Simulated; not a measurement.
## Magnetic state of EuGe3Rh from several starts

Aim: find out whether EuGe3Rh carries moments, and which collinear order costs least.

Main program and level: unnamed code; PBE with U = 6 eV on Eu f; plane-wave spin-polarised DFT, collinear, default PAW files, self-consistent single point.

## (1) Starting point

It takes space group I4mm (No. 107, tetragonal). Conventional cell: a = 4.410 Å, b = 4.410 Å, c = 10.070 Å, α = 90.00°, β = 90.00°, γ = 90.00°. Eu has 12 Ge at 3.23 to 3.41 Å and 5 Rh at 3.48 to 3.49 Å nearest. Nearest to Ge lie 2 Rh at 2.44 Å and 6 Ge at 2.72 to 3.12 Å and 4 Eu at 3.29 to 3.41 Å. Nearest to Ge lie 1 Rh at 2.39 Å and 4 Ge at 2.72 Å and 4 Eu at 3.23 Å. Nearest to Rh lie 5 Ge at 2.39 to 2.44 Å and 5 Eu at 3.48 to 3.49 Å. Farther neighbours are not listed.

Coordinates:

```cif
data_structure
_symmetry_space_group_name_H-M 'P 1'
_symmetry_Int_Tables_number 1
_cell_length_a 5.9224
_cell_length_b 5.9224
_cell_length_c 5.9224
_cell_angle_alpha 136.285
_cell_angle_beta 136.285
_cell_angle_gamma 63.541
_cell_volume 97.91
loop_
_atom_site_label
_atom_site_type_symbol
_atom_site_fract_x
_atom_site_fract_y
_atom_site_fract_z
_atom_site_occupancy
Eu1 Eu 0.00196 0.00196 0.00000 1
Ge2 Ge 0.24427 0.74427 0.50000 1
Ge3 Ge 0.74427 0.24427 0.50000 1
Ge4 Ge 0.58654 0.58654 0.00000 1
Rh5 Rh 0.34877 0.34877 0.00000 1
```

## (2) Order 1, typed as ferro +

The first start has every moment pointing the same way.

Contents of input.yaml:

```yaml
crystal:
  lattice:
    - [-2.20491697, 2.20491697, 5.03500191]
    - [2.20491697, -2.20491697, 5.03500191]
    - [2.20491697, 2.20491697, -5.03500191]
  atoms:
    - { symbol: Eu, position: [0.00195683, 0.00195683, 0.0], spin: 7.0 }
    - { symbol: Ge, position: [0.24426867, 0.74426867, 0.5] }
    - { symbol: Ge, position: [0.74426867, 0.24426867, 0.5] }
    - { symbol: Ge, position: [0.58653914, 0.58653914, 0.0] }
    - { symbol: Rh, position: [0.3487667, 0.3487667, 0.0] }
magnetization:
  spin_polarized: true
kpoints:
  mp_grid: { grid: [14, 14, 14] }
hamiltonian:
  xc: pbe
  hubbard: { sites: [{ species: Eu, l: f, u_eff: 6.0 }] }
scf:
  occupations: { method: fermi_dirac, width: 0.1 }
  lower_state_search: "off"
checkpoint:
  write: ground.run
  compress: false
  write_wavefunctions: false
  write_every: 100000
output:
  write_density: true
  write_potential: true
  elf: true
  volumetric_format: npy
```

Run with:

```
> dft run input.yaml --threads 4 --pin off --max-ram 8192MiB --backend cpu --events-out ev --progress --plain --runs-dir out
```

Numbers of over 12 decimals in the logs are rounded to 6 here.

What it wrote:

```text
Eu: projections on atomic orbitals take those of the free atom [Kr 4d10] 4f7 5s2 5p6 5d0 6s2, of charge +0.00 (hamiltonian.pseudopotentials.projection_atoms); the dataset's partial waves leave at most 1.0e-3 of an orbital's norm unspanned inside its sphere
Ge: projections on atomic orbitals take those of the free atom [Ar] 3d10 4s2 4p2, of charge +0.00 (hamiltonian.pseudopotentials.projection_atoms); the dataset's partial waves leave at most 1.2e-6 of an orbital's norm unspanned inside its sphere
Rh: projections on atomic orbitals take those of the free atom [Ar 3d10] 4s2 4p6 4d8 5s1, of charge +0.00 (hamiltonian.pseudopotentials.projection_atoms); the dataset's partial waves leave at most 8.9e-6 of an orbital's norm unspanned inside its sphere
Engine: dft, aarch64-unknown-linux-gnu
Pseudopotentials: kind: paw
Pseudopotential: Eu, paw, valence charge 17, recommended cutoff 420 eV (normal), Eu.paw
Pseudopotential: Ge, paw, valence charge 14, recommended cutoff 420 eV (normal), Ge.paw
Pseudopotential: Rh, paw, valence charge 17, recommended cutoff 420 eV (normal), Rh.paw
Functional definition: PBE
  parameter kappa = 0.804
  parameter beta = 0.066725
  exchange = pbe_x(kappa = kappa, mu = beta*pi^2/3)
  correlation = pbe_c(beta = beta)
Crystal: 5 atoms, lattice volume = 97.914 Å³
Basis set: ecut = 420 eV, 1929 PW (Γ)
Bands: 50, of which v1, the nominal top of the filled ones, is band 38 counted from 1 (37 counted from 0)
Symmetry: 8 space group operations
Space group: I4mm (ITA 107), of the structure as read, at distance tolerance 4.6e-5 Å
Magnetic group: BNS 107.227 (UNI 887), of the structure as read, at distance tolerance 4.6e-5 Å
k-points: 244 of 2744 (time reversal used)
Non-local potential: Eu, projectors of the file, l = 0: 3, l = 1: 2, l = 2: 2, l = 3: 3
Non-local potential: Ge, projectors of the file, l = 0: 2, l = 1: 2, l = 2: 3, l = 3: 1
Non-local potential: Rh, projectors of the file, l = 0: 3, l = 1: 2, l = 2: 2, l = 3: 1
PAW form: soft (Blöchl's): semilocal exchange-correlation on the pseudo side does not see the compensation charge
PAW one-centre angular grid: Eu, 590 points (default); XC on 64 Gauss nodes
PAW one-centre angular grid: Ge, 590 points (default); XC on 64 Gauss nodes
PAW one-centre angular grid: Rh, 590 points (default); XC on 64 Gauss nodes
Initial density: superposition of atomic densities (chi_scale 0.1, normalization cell)
Starting moments: Σ|m| = 7 μB on 1 of 5 sites
Initial wavefunctions: pseudopotential atomic-orbital guess
Functional: x = pbe(κ = 0.804, μ = 0.219515), c = pbe(β = 0.066725)
SCF iter   1: F=—  HF=-28055.598792 eV  |F-HF|=—  |Δ(HF+E_count)|=         —  Δρ=2.07e-1 (↑2.07e-1 ↓1.58e-1)  dr2=5.27e0  dr2_m=2.93e1  M=7.253 μB ∫|m|=7.534 μB  β_m=1.00  ethr=3.10e-3  ⟨swp⟩=6.1  Hψ=80902  notcnv=0  defer=1
preconditioner: auto → Kerker (q_TF=auto, 2.615 Å⁻¹)  [metal: Δε(μ)=0.006 eV  Ē_g=18.143 eV  σ=0.100 eV  W_gap=0.01  n_scr=32 (ndim 8)  ℏωp=30.5 eV  f_vac=0.000  D(μ)=1.84/eV (n_scr^D=10)]
spin=Collinear: Kerker preconditioning applied to the charge; magnetization (m = ρ↑ − ρ↓) channel mixes plain (no charge-response kernel on spin).
SCF iter   2: F=—  HF=-28048.638147 eV  |F-HF|=—  |Δ(HF+E_count)|=    6.96e0  Δρ=3.76e-2 (↑3.76e-2 ↓1.93e-2)  dr2=1.03e0  dr2_m=5.47e-1  M=7.064 μB ∫|m|=7.313 μB  β_m=1.00  ethr=3.10e-3  ⟨swp⟩=3.0  Hψ=59232  notcnv=0  defer=2016
SCF iter   3: F=—  HF=-28051.487615 eV  |F-HF|=—  |Δ(HF+E_count)|=    2.85e0  Δρ=1.29e-2 (↑1.29e-2 ↓8.01e-3)  dr2=4.15e-1  dr2_m=1.86e-2  M=7.018 μB ∫|m|=7.219 μB  β_m=1.00  ethr=1.35e-3  ⟨swp⟩=3.4  Hψ=43644  notcnv=0  defer=2120
SCF iter   4: F=—  HF=-28053.974528 eV  |F-HF|=—  |Δ(HF+E_count)|=    2.49e0  Δρ=1.25e-2 (↑1.25e-2 ↓2.28e-3)  dr2=9.79e-2  dr2_m=3.98e-2  M=6.963 μB ∫|m|=7.145 μB  β_m=0.30  ethr=5.45e-4  ⟨swp⟩=3.8  Hψ=46593  notcnv=0  defer=2066
SCF iter   5: F=—  HF=-28055.720664 eV  |F-HF|=—  |Δ(HF+E_count)|=    1.75e0  Δρ=4.00e-3 (↑4.00e-3 ↓3.88e-3)  dr2=9.90e-3  dr2_m=1.17e-2  M=6.991 μB ∫|m|=7.169 μB  β_m=1.00  ethr=1.29e-4  ⟨swp⟩=2.4  Hψ=47757  notcnv=0  defer=1909
SCF iter   6: F=—  HF=-28056.437566 eV  |F-HF|=—  |Δ(HF+E_count)|=   7.17e-1  Δρ=2.31e-3 (↑2.31e-3 ↓1.76e-3)  dr2=4.25e-3  dr2_m=1.97e-3  M=6.990 μB ∫|m|=7.163 μB  β_m=0.30  ethr=1.30e-5  ⟨swp⟩=2.5  Hψ=47262  notcnv=0  defer=1902
SCF iter   7: F=—  HF=-28056.840538 eV  |F-HF|=—  |Δ(HF+E_count)|=   4.03e-1  Δρ=1.63e-3 (↑1.63e-3 ↓1.62e-3)  dr2=3.07e-4  dr2_m=2.23e-3  M=6.988 μB ∫|m|=7.160 μB  β_m=1.00  ethr=5.60e-6  ⟨swp⟩=2.5  Hψ=47923  notcnv=0  defer=1898
SCF iter   8: F=—  HF=-28056.995104 eV  |F-HF|=—  |Δ(HF+E_count)|=   1.55e-1  Δρ=7.39e-4 (↑7.39e-4 ↓6.26e-4)  dr2=2.76e-4  dr2_m=3.47e-4  M=6.989 μB ∫|m|=7.160 μB  β_m=0.30  ethr=4.04e-7  ⟨swp⟩=3.0  Hψ=49847  notcnv=0  defer=1886
SCF iter   9: F=—  HF=-28057.061481 eV  |F-HF|=—  |Δ(HF+E_count)|=   6.64e-2  Δρ=1.07e-3 (↑1.07e-3 ↓6.58e-4)  dr2=3.43e-4  dr2_m=6.49e-4  M=6.988 μB ∫|m|=7.158 μB  β_m=0.30  ethr=3.63e-7  ⟨swp⟩=3.0  Hψ=43043  notcnv=0  defer=1883
Mixer restart at iter 9: flushing history
spin-set hold released at iteration 9 (settled: charge residual and site-moment steps within their bounds): the magnetisation degrees of freedom join the quasi-Newton model from the next iteration; the mixer history was flushed
SCF iter  10: F=—  HF=-28057.094157 eV  |F-HF|=—  |Δ(HF+E_count)|=   3.27e-2  Δρ=6.89e-4 (↑4.61e-4 ↓6.89e-4)  dr2=7.83e-5  dr2_m=2.75e-4  M=6.990 μB ∫|m|=7.161 μB  β_m=0.65  ethr=3.63e-7  ⟨swp⟩=2.0  Hψ=39359  notcnv=0  defer=1875
SCF iter  11: F=—  HF=-28057.128917 eV  |F-HF|=—  |Δ(HF+E_count)|=   3.48e-2  Δρ=2.02e-3 (↑2.02e-3 ↓3.01e-4)  dr2=2.71e-3  dr2_m=1.15e-3  M=6.986 μB ∫|m|=7.154 μB  β_m=0.50  ethr=1.03e-7  ⟨swp⟩=3.5  Hψ=59991  notcnv=0  defer=1875
SCF iter  12: F=—  HF=-28057.127597 eV  |F-HF|=—  |Δ(HF+E_count)|=   1.32e-3  Δρ=3.06e-4 (↑3.06e-4 ↓2.64e-4)  dr2=3.77e-6  dr2_m=7.25e-5  M=6.991 μB ∫|m|=7.160 μB  β_m=0.75  ethr=1.03e-7  ⟨swp⟩=2.7  Hψ=43242  notcnv=0  defer=1865
SCF iter  13: F=—  HF=-28057.127642 eV  |F-HF|=—  |Δ(HF+E_count)|=   4.47e-5  Δρ=1.18e-4 (↑1.18e-4 ↓7.29e-5)  dr2=1.05e-5  dr2_m=6.87e-6  M=6.991 μB ∫|m|=7.160 μB  β_m=0.87  ethr=4.96e-9  ⟨swp⟩=2.4  Hψ=45133  notcnv=0  defer=1854
SCF iter  14: F=—  HF=-28057.127646 eV  |F-HF|=—  |Δ(HF+E_count)|=   3.47e-6  Δρ=5.76e-5 (↑5.76e-5 ↓4.87e-5)  dr2=1.43e-5  dr2_m=2.15e-7  M=6.991 μB ∫|m|=7.160 μB  β_m=0.67  ethr=4.96e-9  ⟨swp⟩=2.1  Hψ=41326  notcnv=0  defer=1854
SCF iter  15: F=—  HF=-28057.127644 eV  |F-HF|=—  |Δ(HF+E_count)|=   2.05e-6  Δρ=7.04e-6 (↑5.08e-6 ↓7.04e-6)  dr2=2.18e-7  dr2_m=4.68e-9  M=6.991 μB ∫|m|=7.160 μB  β_m=0.84  ethr=4.96e-9  ⟨swp⟩=2.0  Hψ=40724  notcnv=0  defer=1847
SCF iter  16: F=-28057.127644 eV  HF=-28057.127644 eV  |F-HF|=1.77e-8  |Δ(HF+E_count)|=   5.72e-9  Δρ=2.17e-6 (↑2.17e-6 ↓2.11e-6)  dr2=3.00e-8  dr2_m=2.11e-10  M=6.991 μB ∫|m|=7.160 μB  ethr=1.32e-10  ⟨swp⟩=11.4  Hψ=94837  notcnv=0
SCF 1 converged in 16 iterations: F = -28057.127644 eV  dr2 = 3.00e-8
  greatest PAW one-centre occupation: 1.000 electrons in one spin orbital (limit 2), on the Eu atom at site 0 (counted from 0), in its partial waves of l = 0
SCF converged after 16 iterations
Magnetization: 6.9910 μB (41.4955 up, 34.5045 down)
Absolute magnetization: 7.1587 μB (∫|ρ↑−ρ↓|, with the PAW one-centre terms)
Spin contamination: 0.0982 ħ² per cell (⟨S²⟩ above its minimum at these occupations)
Per-site moments (μB) at R_I (Å): [(6.895633, 1.333389), (-0.011089, 1.007800), (-0.011089, 1.007800), (-0.00897424, 0.987677), (-0.027322, 0.987677)]
Free energy (F): -28057.127644 eV
Harris-Foulkes:  -28057.127644 eV  (|F-HF|=1.77e-8)
Internal energy: -28057.069580 eV  (E = F + TS)
E sigma→0 (E₀):  -28057.098612 eV
Entropy (-TS):   -0.058064 eV (-11.613 meV/atom)
Fermi energy:    13.295459 eV
--- Per-component energies (eV) ---
  E_band       = -446.370055
  E_kinetic    = 1264.335095
  E_local      = -10417.159512  (includes V_loc(G=0)·N_el)
  E_nonlocal   = 2085.572861
  E_hartree    = 4375.805294
  E_xc         = -628.862741
  E_vxc        = -679.368723  (∫ρ·V_xc dr)
  E_hubbard    = 0.203246  (on-site DFT+U / exact-exchange correction)
  E_vhub       = -20.470448  (the Hubbard potential's part of the band-sum identity)
  E_paw        = -16034.682967  (= ΣΔE_a)
  E_vpaw       = -1430.891855  (= ΣTr[D̂ρ^β])
  E_aug_tail   = 0.001819  (compensation charges beyond the density's cutoff)
  E_ewald      = -8702.282675
  E_smearing   = -0.058064  (= −TS)
  E_closure    = -0.000000  (closes the sum)
  Σ components = -28057.127644   (vs F -28057.127644, Δ=0.00e0)
--- Band table (eV; the first three rows and the last of 488) ---
  k-point 0 ↑: bands = [... 34 lower, 11.5337, 11.5337, 11.6372, 11.6826, 11.7891, 12.1750, 12.1750, 14.2465, ... 8 higher]
  k-point 1 ↑: bands = [... 34 lower, 11.5246, 11.5328, 11.5883, 11.6994, 11.7389, 12.2618, 12.3555, 13.6270, ... 8 higher]
  k-point 2 ↑: bands = [... 34 lower, 11.4911, 11.5296, 11.5616, 11.7233, 11.7386, 12.4966, 12.5225, 12.8116, ... 8 higher]
  k-point 243 ↓: bands = [... 34 lower, 15.5333, 15.5333, 15.8060, 15.8431, 16.9590, 16.9996, 17.0636, 17.0636, ... 8 higher]
Occupation matrices written to <dir>
```

Run time: 1.8 min. Hardware: 4 threads of Arm Neoverse V2, shared host; peak memory 2 GiB; 7.2 min of CPU time.

Site moment by atom:

| atom | site moment (μB) |
| --- | --- |
| Eu1 | 6.90 |
| Ge2 | -0.01 |
| Ge3 | -0.01 |
| Ge4 | -0.01 |
| Rh5 | -0.03 |

The run ends ferromagnetic, with moments up to 6.90 μB.

Spin density in the ac plane of the conventional cell at fractional y = 0.000, with atoms of Eu and Ge and Rh within 0.2 Å of it.

Ten even steps from '_' (0 e/Å³) to '@' (14 e/Å³), each cell a mean:
```
**::____________________..==
____________________________
____________________________
____________________________
____________________________
____________________________
____________________________
____________________________
____________________________
____________________________
____________________________
____________________________
____________________________
____________________________
____________________________
____________________________
____________________________
____________________________
____________________________
____________________________
____________________________
____________________________
::..______________________..
@@==____________________..##
```
Columns run along a (4.4 Å), rows up along c (10.1 Å), edges of the conventional cell, whose origin can differ from the input's. Atoms in or near the plane, at fractional coordinates: Eu at (0.00, 0.00), Ge at (0.50, 0.24), Ge at (0.50, 0.74), Ge at (0.00, 0.59), Rh at (0.00, 0.35).

Valence density in the ac plane of the conventional cell at fractional y = 0.000, with atoms of Eu and Ge and Rh within 0.2 Å of it. It is the smooth field of the valence electrons, not physical close to the nuclei.

Ten steps, logarithmic in the rise over the least value, from '_' (0 e/Å³) to '@' (39 e/Å³), each cell a mean:
```
##**==..____________..::++**
==--::________________..--==
....______________________..
____________......__________
________..::====--..________
________..==%%@@**--..______
________..==%%@@**::..______
..........::--==::..........
**==::..................::++
@@##--..____________....==%%
%%++::..______________..--##
--::..________________....::
......__________________....
----..________________..::--
****--..____________..::++**
##**==::..............--++##
**++--::..::====--::..::==**
--::....::==%%@@**--....::--
______....==%%@@**::..______
________..::--==::..________
____________......__________
::::..__________________..::
++++--..______________::==++
##**==::____________..--++##
```
Columns run along a (4.4 Å), rows up along c (10.1 Å), edges of the conventional cell, whose origin can differ from the input's. Atoms in or near the plane, at fractional coordinates: Eu at (0.00, 0.00), Ge at (0.50, 0.24), Ge at (0.50, 0.74), Ge at (0.00, 0.59), Rh at (0.00, 0.35).

ELF in the ac plane of the conventional cell at fractional y = 0.000, with atoms of Eu and Ge and Rh within 0.2 Å of it. It is the smooth field of the valence electrons, not physical close to the nuclei.

Ten even steps from '0' (0.03) to '9' (0.77), each cell a mean:
```
48951000002796
98620122101489
43102455431124
00024555553100
01234432344310
22344200134322
44444200134444
45565533456655
13467766677542
00356666666420
02455432346531
45564210135654
44443210134444
54333322233345
98523455542379
99634665653489
97545432455468
54355200145434
23455300145533
22345533455322
11114666653111
76311466521256
89840122102698
17961000003894
```
Columns run along a (4.4 Å), rows up along c (10.1 Å), edges of the conventional cell, whose origin can differ from the input's. Atoms in or near the plane, at fractional coordinates: Eu at (0.00, 0.00), Ge at (0.50, 0.24), Ge at (0.50, 0.74), Ge at (0.00, 0.59), Rh at (0.00, 0.35).

(Continued in part 2 of 2.)

[Logs and program files are shortened in this print: banners, set-up blocks, solver, clock and traceback lines can be left out without a mark of their own.]

[Logs are printed without paths, hosts, clocks, repeated set-up lines and the standing remarks that a program may print on its own settings, such as how far it seeks lower states.]

[Hosts, paths, dates, database ids (printed as entryN), source tags and the programs' standing remarks are cut or masked in the printed files.]

[Where a cell is said to come from a database of computed structures, the database is the Materials Project.]
